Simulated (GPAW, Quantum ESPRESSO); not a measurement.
# Core-hole calculation of the C K edge in TaC (Fm-3m), part 5 of 5

Do two independent programs agree on the C K edge of TaC (Fm-3m)? The same cell and functional are run with XSpectra and with GPAW.

Quantum ESPRESSO 7.5 and GPAW 26.7.0; core-hole supercells, plane-wave PAW LDA.

So far. Step 10 (Ground state of the crystal (GPAW)): The mesh shows no gap, so the system is treated as a metal and the core electron is put at the Fermi level (neutral cell). Step 11 (Spectrum without a core hole, C atom 2 (GPAW)): Main maxima below 24 eV (height): 3.6 eV (1.57), 5.9 eV (0.72), 10.0 eV (1.68) and 12.5 eV (2.01). 

The database entry behind the starting cell differs from later determinations by our own check (0.1 to 0.3 % short, probably kX units), so it need not match the best structure at ambient conditions.

## Step 13: Spectrum with XCH, C atom 2 (GPAW)

Level of this step: X-ray absorption from dipole matrix elements to empty bands, plane-wave PAW LDA (GPAW).

The holes are 7.0 Å apart. The excited electron is kept in the cell, where it fills the lowest empty states and screens the hole. After the field has converged, empty bands are computed with the density fixed and the dipole matrix elements are summed.

Contents of xas.py:

```python
import numpy as np
from ase import Atoms
from ase.parallel import parprint, paropen
from gpaw import GPAW, PW, FermiDirac, Mixer, MixerDif, setup_paths
from gpaw.test import gen
setup_paths.insert(0, '.')
gen('C', name='fch1s', xcname='LDA', corehole=(1, 0, 1), write_xml=True)
from gpaw.mpi import world
world.barrier()

atoms = Atoms('Ta13C13',
    cell=[[-2.223, 6.669, 0],
     [6.669, 0, 2.223],
     [0, -2.223, -6.669]],
    scaled_positions=[[0, 0, 0],
     [0.38461538, 0.46153846, 0.15384615],
     [0.15384615, 0.38461538, 0.46153846],
     [0.46153846, 0.15384615, 0.38461538],
     [0.76923077, 0.92307692, 0.30769231],
     [0.23076923, 0.07692308, 0.69230769],
     [0.53846154, 0.84615385, 0.61538462],
     [0.07692308, 0.69230769, 0.23076923],
     [0.84615385, 0.61538462, 0.53846154],
     [0.69230769, 0.23076923, 0.07692308],
     [0.30769231, 0.76923077, 0.92307692],
     [0.61538462, 0.53846154, 0.84615385],
     [0.92307692, 0.30769231, 0.76923077],
     [0.26923077, 0.42307692, 0.80769231],
     [0.65384615, 0.88461538, 0.96153846],
     [0.42307692, 0.80769231, 0.26923077],
     [0.73076923, 0.57692308, 0.19230769],
     [0.03846154, 0.34615385, 0.11538462],
     [0.5, 0.5, 0.5],
     [0.80769231, 0.26923077, 0.42307692],
     [0.34615385, 0.11538462, 0.03846154],
     [0.11538462, 0.03846154, 0.34615385],
     [0.96153846, 0.65384615, 0.88461538],
     [0.57692308, 0.19230769, 0.73076923],
     [0.88461538, 0.96153846, 0.65384615],
     [0.19230769, 0.73076923, 0.57692308]],
    pbc=True)
atoms.calc = calc = GPAW(legacy_gpaw=True, mode=PW(500, force_complex_dtype=True), xc='LDA', setups={13: 'fch1s'},
    kpts={'size': (4, 4, 4), 'gamma': True}, occupations=FermiDirac(0.1),
    charge=-1, mixer=Mixer(0.1, 5, 50), maxiter=150,
    convergence={'density': 0.0001, 'eigenstates': 1e-6}, txt='scf.txt')
energy = atoms.get_potential_energy() + calc.get_reference_energy()
ef = calc.get_fermi_level()
out = dict(energy=energy, fermi=ef, forces=atoms.get_forces().tolist())
parprint(f'all-electron energy {energy:.4f} eV, Fermi level {ef:.4f} eV')
ev = np.array([[calc.get_eigenvalues(k, s) for k in range(len(calc.get_ibz_k_points()))] for s in range(calc.get_number_of_spins())])
out['homo'], out['lumo'], out['counts'] = ev[ev < ef].max(), ev[ev > ef].min(), sorted(set((ev < ef).sum((0, 2)).tolist()))
out['filled'] = (ev[:, 0] < ef).sum(1).tolist()

from ase.units import Ha
from gpaw.xas import dipole_matrix_elements
nb = int(calc.get_number_of_electrons() / 2) + 237
top, nb = nb, nb + 8 + nb // 12
nscf = calc.fixed_density(kpts={'size': (5, 5, 5), 'gamma': True}, nbands=nb,
    convergence={'bands': top, 'eigenstates': 5e-3}, maxiter=60, txt='nscf.txt')
cell = atoms.cell.array
ops = [cell.T @ U.T @ np.linalg.inv(cell.T) for U in nscf.wfs.kd.symmetry.op_scc]
E = np.arange(-6, 34, 0.1)
fwhm = np.interp(E, [4, 25], [0.9, 3.5])
Y, X, zero, highest = 0, 0, 1e9, 1e9
for spin in range(nscf.get_number_of_spins()):
    wfs = nscf.wfs
    mine = wfs.bd.get_slice()  # this rank's bands
    A = dipole_matrix_elements(wfs.setups[13])
    eps = np.zeros((wfs.kd.nibzkpts, nb))
    d = np.zeros((3, A.shape[1], wfs.kd.nibzkpts, nb), complex)
    for kpt in wfs.kpt_u:
        if kpt.s == spin and 13 in kpt.P_ani:
            eps[kpt.k, mine] = kpt.eps_n * Ha
            d[:, :, kpt.k, mine] = (kpt.weight * wfs.nspins / 2) ** 0.5 * np.inner(A, kpt.P_ani[13])
    world.sum(eps)
    world.sum(d)
    T = np.einsum('amkn,bmkn->abkn', d, d.conj()).real
    T = sum(np.einsum('ai,ijkn,bj->abkn', R, T, R) for R in ops) / len(ops)
    empty = eps > ef
    zero, highest = min(zero, eps[empty].min()), min(highest, eps[:, top - 1].min())
    lines = [(eps, T, empty)] if spin == 0 else lines + [(eps, T, empty)]
for eps, T, empty in lines:
    f = np.einsum('aakn->akn', T).reshape(3, -1)
    x = eps.ravel() - zero
    w = np.interp(x, E, fwhm) / 2.35482
    g = np.exp(-0.5 * ((E[:, None] - x) / w) ** 2) / (w * (2 * np.pi) ** 0.5)
    Y = Y + (f * empty.ravel()) @ g.T
    X = X + (f * ~empty.ravel()) @ g.T
out.update(E=E.round(2).tolist(), xas=Y.tolist(), xes=X.tolist(), zero=zero, valid=highest - zero, nk=len(eps), nb=nb)
for i in range(0, len(E), 10):
    parprint(f'{E[i]:7.2f}', *(f'{v:10.3e}' for v in Y[:, i]))
import json
with paropen('out.json', 'w') as f:
    json.dump(out, f)
```

Launch:

```
$ OMP_NUM_THREADS=1 mpirun -n 4 gpaw python xas.py
```

Numbers of over 12 decimals in the logs are rounded to 6 here.

Output:

```text
Input parameters:
  charge: -1
  convergence: {density: 0.0001,
                eigenstates: 1e-06}
  kpts: {gamma: True,
         size: (4, 4, 4)}
  maxiter: 150
  mixer: {backend: pulay,
          beta: 0.1,
          method: separate,
          nmaxold: 5,
          weight: 50}
  mode: {ecut: 500.0,
         force_complex_dtype: True,
         name: pw}
  occupations: {fixmagmom: False,
                name: fermi-dirac,
                width: 0.1}
  setups: {13: fch1s}

Initialize ...

[... PAW data sets ...]

Reference energy: -5523933.096554  # eV

Spin-paired calculation

[... convergence settings ...]
Symmetries present (total): 1
  [... symmetry matrices ...]

64 k-points: 4 x 4 x 4 Monkhorst-Pack grid + [1/8,1/8,1/8]
36 k-points in the irreducible part of the Brillouin zone
       k-points in crystal coordinates                weights
   0:     0.00000000    0.00000000    0.00000000          1/64
   1:     0.00000000    0.00000000    0.25000000          2/64
   2:     0.00000000    0.00000000    0.50000000          1/64
   3:     0.00000000    0.25000000   -0.25000000          2/64
   4:     0.00000000    0.25000000    0.00000000          2/64
   5:     0.00000000    0.25000000    0.25000000          2/64
   6:     0.00000000    0.25000000    0.50000000          2/64
   7:     0.00000000    0.50000000    0.00000000          1/64
   8:     0.00000000    0.50000000    0.25000000          2/64
   9:     0.00000000    0.50000000    0.50000000          1/64
          ...
  35:     0.50000000    0.50000000    0.50000000          1/64

Wave functions: Plane wave expansion
  Cutoff energy: 500.000 eV
  Number of coefficients (min, max): 7203, 7270
  Pulay-stress correction: 0.000000 eV/Ang^3 (de/decut=0.000000)
  Using FFTW library
  Wavefunction extrapolation:
    Improved wavefunction reuse through dual PAW basis

Occupation numbers: Fermi-Dirac:
  width: 0.1000  # eV

Eigensolver
   Davidson(niter=2)

Densities:
  Coarse grid: 40*40*40 grid
  Fine grid: 80*80*80 grid
  Total Charge: 0.000000

Density mixing:
  Method: separate
  Backend: pulay
  Linear mixing parameter: 0.1
  old densities: 5
  Width of damping distribution: 1.1
  Damping of long wavelength oscillations: 50

[... Hamiltonian set-up ...]
Number of atoms: 26
Number of atomic orbitals: 221
Number of bands in calculation: 138
Number of valence electrons: 222
Bands to converge: occupied

... initialized

Initializing position-dependent things.

Density initialized from atomic densities
Creating initial wave functions:
  138 bands from LCAO basis set

          Ta   C     Ta
        C     Ta    C
       Ta C  C Ta Ta C
        Ta
              C     Ta
       C  Ta TaC  C
        C     Ta    C
       Ta    C    Ta

Atomic positions and initial magnetic moments

Positions:
   0 Ta     0.000000    0.000000    0.000000    ( 0.0000,  0.0000,  0.0000)
   1 Ta     2.223000    2.223000    0.000000    ( 0.0000,  0.0000,  0.0000)
   2 Ta     2.223000   -0.000000   -2.223000    ( 0.0000,  0.0000,  0.0000)
   3 Ta    -0.000000    2.223000   -2.223000    ( 0.0000,  0.0000,  0.0000)
   4 Ta     4.446000    4.446000   -0.000000    ( 0.0000,  0.0000,  0.0000)
   5 Ta     0.000000   -0.000000   -4.446000    ( 0.0000,  0.0000,  0.0000)
   6 Ta     4.446000    2.223000   -2.223000    ( 0.0000,  0.0000,  0.0000)
[...]
23 C     -0.000000    2.223000   -4.446000    ( 0.0000,  0.0000,  0.0000)
  24 C      4.446000    4.446000   -2.223000    ( 0.0000,  0.0000,  0.0000)
  25 C      4.446000   -0.000000   -2.223000    ( 0.0000,  0.0000,  0.0000)

Unit cell:
           periodic     x           y           z      points  spacing
  1. axis:    yes   -2.223000    6.669000    0.000000    40     0.1515
  2. axis:    yes    6.669000    0.000000    2.223000    40     0.1515
  3. axis:    yes    0.000000   -2.223000   -6.669000    40     0.1515

  Lengths:   7.029743   7.029743   7.029743
  Angles:  107.457603 107.457603 107.457603

Effective grid spacing dv^(1/3) = 0.1646

iter:   1  -345.287279
iter:   2  -323.574433   -0.52  -0.92
iter:   3  -307.127757   +0.16  -1.03
iter:   4  -307.076830   -0.79  -1.44
iter:   5  -307.070284c  -1.33  -1.51
iter:   6  -307.539782   -1.50  -1.59
iter:   7  -307.355050   -1.58  -2.04
iter:   8  -307.187299   -2.07  -2.11
iter:   9  -307.194271   -2.29  -2.65
iter:  10  -307.172512c  -3.30  -2.58
iter:  11  -307.178401c  -2.81  -2.88
iter:  12  -307.168467c  -3.47  -2.69
iter:  13  -307.167705c  -4.80  -3.28
iter:  14  -307.167658c  -5.07  -3.38
iter:  15  -307.167839c  -4.59  -3.41
iter:  16  -307.167704c  -5.06  -3.62
iter:  17  -307.167711c  -6.11c -3.75
iter:  18  -307.167728c  -5.84  -4.02c
iter:  19  -307.167707c  -6.63c -4.32c

Converged after 19 iterations.

Dipole moment: (0.008794, -0.179309, -0.120115) |e|*Ang

Energy contributions relative to reference atoms: (reference = -5523933.096554)

Kinetic:       +235.018104
Potential:     -252.203498
External:        +0.000000
XC:            -286.857066
Entropy (-ST):   -0.279993
Local:           -2.985251
SIC:             +0.000000
--------------------------
Free energy:   -307.307703
Extrapolated:  -307.167707

Showing only first 2 kpts
 Kpt  Band  Eigenvalues  Occupancy
  0   109     12.87558    1.99994
  0   110     13.27996    1.99675
  0   111     13.27996    1.99675
  0   112     13.28344    1.99664

  1   109     13.30197    1.99596
  1   110     13.38836    1.99043
  1   111     13.87129    1.24894
[...]
Fermi level: 13.92215

No gap
No difference between direct/indirect transitions

Forces in eV/Ang:
  0 Ta   -0.01272   -0.04458   -0.04890
  1 Ta   -0.05172    0.02309   -0.72412
  2 Ta    0.05172   -0.02309    0.72412
  3 Ta   -0.04458    0.04890    0.01272
  4 Ta    0.00000   -0.00000    0.00000
  5 Ta   -0.72412    0.05172    0.02309
  6 Ta    0.01272    0.04458    0.04890
[...]
23 C     0.07527    0.06187   -0.00362
 24 C     0.05556    0.07045   -0.01734
 25 C     0.06187    0.00362   -0.07526
Scalar-relativistic atomic LDA calculation for C (Carbon, Z=6)
Core hole in 1s state (1s occupation: 1.0)
300 radial gridpoints.
|------------------------------------------------|
|------------------------------------------------|
[... the atom generator's iteration count ...]

Energy contributions:
-------------------------
Kinetic:      +26.191319
XC:            -3.250568
Potential:    -49.301465
-------------------------
Total:        -26.360713

state      eigenvalue         ekin         rmax
-----------------------------------------------
1s^1.0 :   -12.242791    17.075241        0.169
2s^2.0 :    -1.088966     2.357774        1.067
2p^2.0 :    -0.788324     2.200265        0.916
-----------------------------------------------
(units: Bohr and Hartree)

Generating PAW setup
Kinetic energy of the core from tauc = 17.083225
Cutoffs:
rc(s)=1.200
rc(p)=1.200
rc(d)=1.200
rc(vbar)=1.080
rc(comp)=1.200
rc(nct)=1.200

Kinetic energy of the core states: 17.075241
Charge: 1.0
Core electrons: 1.0
Valence electrons: 4.0
Pseudo-core charge: 0.009839
Shape function alpha=6.944
Pseudo-electron charge 3.948111
state    eigenvalue         norm
--------------------------------
2s(2) :    -1.088966     1.079442
*s    :    -0.088966
2p(2) :    -0.788324     0.889693
*p    :     0.211676
*d    :     0.000000
--------------------------------

Diagonalizing with gridspacing h=0.050

state   all-electron     PAW
-------------------------------
2s:      -1.088966    -1.089850
2p:      -0.788324    -0.789871
*d:                   -0.068511
*f:                   -0.014334
-------------------------------
all-electron energy -5524240.2643 eV, Fermi level 13.9221 eV
[...]
31.00  2.384e-04  2.384e-04  2.384e-04
  32.00  1.669e-04  1.669e-04  1.669e-04
  33.00  1.169e-04  1.169e-04  1.169e-04
```

The C K spectrum, C atom 2, excited-electron core hole (neutral cell) (energy from the lowest empty level; intensity scaled to a mean of 1 over the first 20 eV):

| E (eV) | intensity |
| --- | --- |
| -2.0 | 0.00 |
| -1.5 | 0.00 |
| -1.0 | 0.00 |
| -0.5 | 0.09 |
| 0.0 | 0.45 |
| 0.5 | 0.90 |
| 1.0 | 1.18 |
| 1.5 | 1.30 |
| 2.0 | 1.47 |
| 2.5 | 1.67 |
| 3.0 | 1.74 |
| 3.5 | 1.44 |
| 4.0 | 0.96 |
| 4.5 | 0.73 |
| 5.0 | 0.75 |
| 5.5 | 0.78 |
| 6.0 | 0.91 |
| 6.5 | 1.18 |
| 7.0 | 1.40 |
| 7.5 | 1.49 |
| 8.0 | 1.60 |
| 8.5 | 1.77 |
| 9.0 | 1.87 |
| 9.5 | 1.80 |
| 10.0 | 1.59 |
| 10.5 | 1.44 |
| 11.0 | 1.46 |
| 11.5 | 1.52 |
| 12.0 | 1.45 |
| 12.5 | 1.20 |
| 13.0 | 0.91 |
| 13.5 | 0.69 |
| 14.0 | 0.55 |
| 14.5 | 0.46 |
| 15.0 | 0.43 |
| 15.5 | 0.43 |
| 16.0 | 0.43 |
| 16.5 | 0.43 |
| 17.0 | 0.39 |
| 17.5 | 0.32 |
| 18.0 | 0.25 |
| 18.5 | 0.21 |
| 19.0 | 0.19 |
| 19.5 | 0.21 |
| 20.0 | 0.25 |
| 20.5 | 0.29 |
| 21.0 | 0.31 |
| 21.5 | 0.32 |
| 22.0 | 0.32 |
| 22.5 | 0.32 |
| 23.0 | 0.34 |
| 23.5 | 0.39 |
| 24.0 | 0.44 |
| 24.5 | 0.50 |
| 25.0 | 0.55 |
| 25.5 | 0.59 |
| 26.0 | 0.64 |
| 26.5 | 0.71 |
| 27.0 | 0.81 |
| 27.5 | 0.92 |
| 28.0 | 1.05 |
| 28.5 | 1.17 |
| 29.0 | 1.24 |
| 29.5 | 1.26 |
| 30.0 | 1.21 |
| 30.5 | 1.11 |
| 31.0 | 0.97 |
| 31.5 | 0.82 |
| 32.0 | 0.68 |

Main maxima below 24 eV (height): 2.9 eV (1.75), 9.1 eV (1.87) and 11.6 eV (1.52). 

The total-energy difference is 286.14 eV. With the free-atom term of -6.67 eV for this edge, the photon energy is 279.47 eV.

## Step 14: The two programs side by side

The line shapes differ (Lorentzian half width 0.4 eV up to 4 eV, rising linearly to 1.75 eV at 25 eV (not a setting of the program: the run's 0.4 eV curve was folded afterwards with a further Lorentzian above 4 eV), against Gaussian full width 0.9 eV up to 4 eV, rising linearly to 3.5 eV at 25 eV), so both get a further Gaussian of 1.5 eV full width before they are compared; the Lorentzian tails remain.

```
E (eV)  XSpectra  GPAW
 -2.00      0.09  0.00
 -1.25      0.16  0.04
 -0.50      0.36  0.24
  0.25      0.70  0.66
  1.00      1.05  1.09
  1.75      1.31  1.38
  2.50      1.47  1.56
  3.25      1.42  1.45
  4.00      1.19  1.08
  4.75      1.01  0.83
  5.50      1.01  0.85
  6.25      1.15  1.07
  7.00      1.34  1.34
  7.75      1.49  1.55
  8.50      1.60  1.72
  9.25      1.62  1.75
 10.00      1.51  1.62
 10.75      1.40  1.50
 11.50      1.31  1.44
 12.25      1.13  1.26
 13.00      0.90  0.95
 13.75      0.71  0.67
 14.50      0.59  0.50
 15.25      0.52  0.44
 16.00      0.48  0.42
 16.75      0.43  0.39
 17.50      0.37  0.32
 18.25      0.33  0.25
 19.00      0.32  0.22
 19.75      0.33  0.24
 20.50      0.35  0.28
 21.25      0.37  0.31
 22.00      0.37  0.32
 22.75      0.40  0.34
 23.50      0.45  0.40
 24.25      0.50  0.47
 25.00      0.56  0.55
 25.75      0.61  0.63
 26.50      0.68  0.73
 27.25      0.76  0.87
 28.00      0.85  1.04
 28.75      0.89  1.17
 29.50      0.87  1.21
 30.25      0.80  1.13
 31.00      0.69  0.96
 31.75      0.59  0.76
```

```
                                                                          XSpectra        GPAW
                                                k mesh of the spectrum       5×5×5       5×5×5
                                                           cutoff (eV)         585         500
highest intensity below 16 eV after the common broadening, eV (height)  9.0 (1.63)  9.0 (1.76)
                                    zero, corrected photon energy (eV)       279.5       279.5
                                    core time, hole field and spectrum      71 min           –
```

## Step 15: With and without the hole

XSpectra's curves. Both curves are counted from their own zero, so only the shift of weight within the empty states shows.

```csv
E (eV),no hole,XCH
-2.0,0.05,0.07
-1.0,0.10,0.13
0.0,0.42,0.53
1.0,0.69,1.08
2.0,0.89,1.36
3.0,1.09,1.56
4.0,1.23,1.06
5.0,0.76,0.88
6.0,0.74,0.96
7.0,0.80,1.39
8.0,1.07,1.51
9.0,1.09,1.84
10.0,1.94,1.57
11.0,1.38,1.39
12.0,2.01,1.51
13.0,1.99,0.88
14.0,1.34,0.60
15.0,0.71,0.44
16.0,0.65,0.52
17.0,0.78,0.43
18.0,0.40,0.21
19.0,0.19,0.17
20.0,0.33,0.33
21.0,0.41,0.40
22.0,0.31,0.27
23.0,0.24,0.26
24.0,0.30,0.50
25.0,0.67,0.75
26.0,0.40,0.44
27.0,0.46,0.79
28.0,0.80,1.17
29.0,1.05,1.49
30.0,1.45,1.18
31.0,1.40,0.67
32.0,0.89,0.47
```

With each curve scaled to its own mean, the area from −2 to 6 eV with the hole is 7.1 against 5.5, and the centre of weight from −1 to 20 eV moves by -1.4 eV: the hole pulls the absorber's empty states down.

## Step 16: Outcome

```json
{
  "absorber and edge": "C K, atom 2 of the ground-state input (counted from 1)",
  "surroundings": "6 Ta at 2.22 Å (octahedral, site symmetry m-3m)",
  "highest intensity below 16 eV (XSpectra, narrow line)": "9.4 eV above the zero, height 1.93",
  "photon energy of the zero, with the added terms": "279.5 eV (raw 286.1 eV; LDA puts this hole about 3 eV below PBE, itself good to a few eV)"
}
```

**Reading.** The two programs agree closely: 9 % r.m.s. remains over the first 14 eV after a relative shift of 0.0 eV, and their photon-energy zeros differ by 0.0 eV. In XSpectra the C K edge of atom 2, with 6 Ta at 2.22 Å (octahedral, site symmetry m-3m), has its highest intensity of the first 16 eV at 9.4 eV above the zero, near 289 eV in photon energy (LDA puts this hole about 3 eV below PBE, itself good to a few eV), 1.9 times the mean level of the first 20 eV (Lorentzian half width 0.4 eV). In XSpectra: With each curve scaled to its own mean, the area from −2 to 6 eV with the hole is 7.1 against 5.5, and the centre of weight from −1 to 20 eV moves by -1.4 eV: the hole pulls the absorber's empty states down. In GPAW: With each curve scaled to its own mean, the area from −2 to 6 eV with the hole is 6.9 against 5.5, and the centre of weight from −1 to 20 eV moves by -1.4 eV: the hole pulls the absorber's empty states down. 3 further runs of this session are left out of this account as redundant. The structure is a published determination, not relaxed.

[Banner, clock and machine lines of the logs are left out without a mark of their own.]

[Logs are printed without paths, hosts, clocks, repeated set-up lines and the standing remarks that a program may print on its own settings, such as how far it seeks lower states.]

[Hosts, paths, dates, database ids (printed as entryN), source tags and the programs' standing remarks are cut or masked in the printed files.]

[Lists of maxima count a maximum above −3 eV only where it reaches 4 % of the highest in the window and stands out from its surroundings by 2 % of it (1.5 % where it reaches 55 %); shoulders and weaker maxima are passed over, and of the rest the first, up to two pre-edge ones and the few strongest are named.]
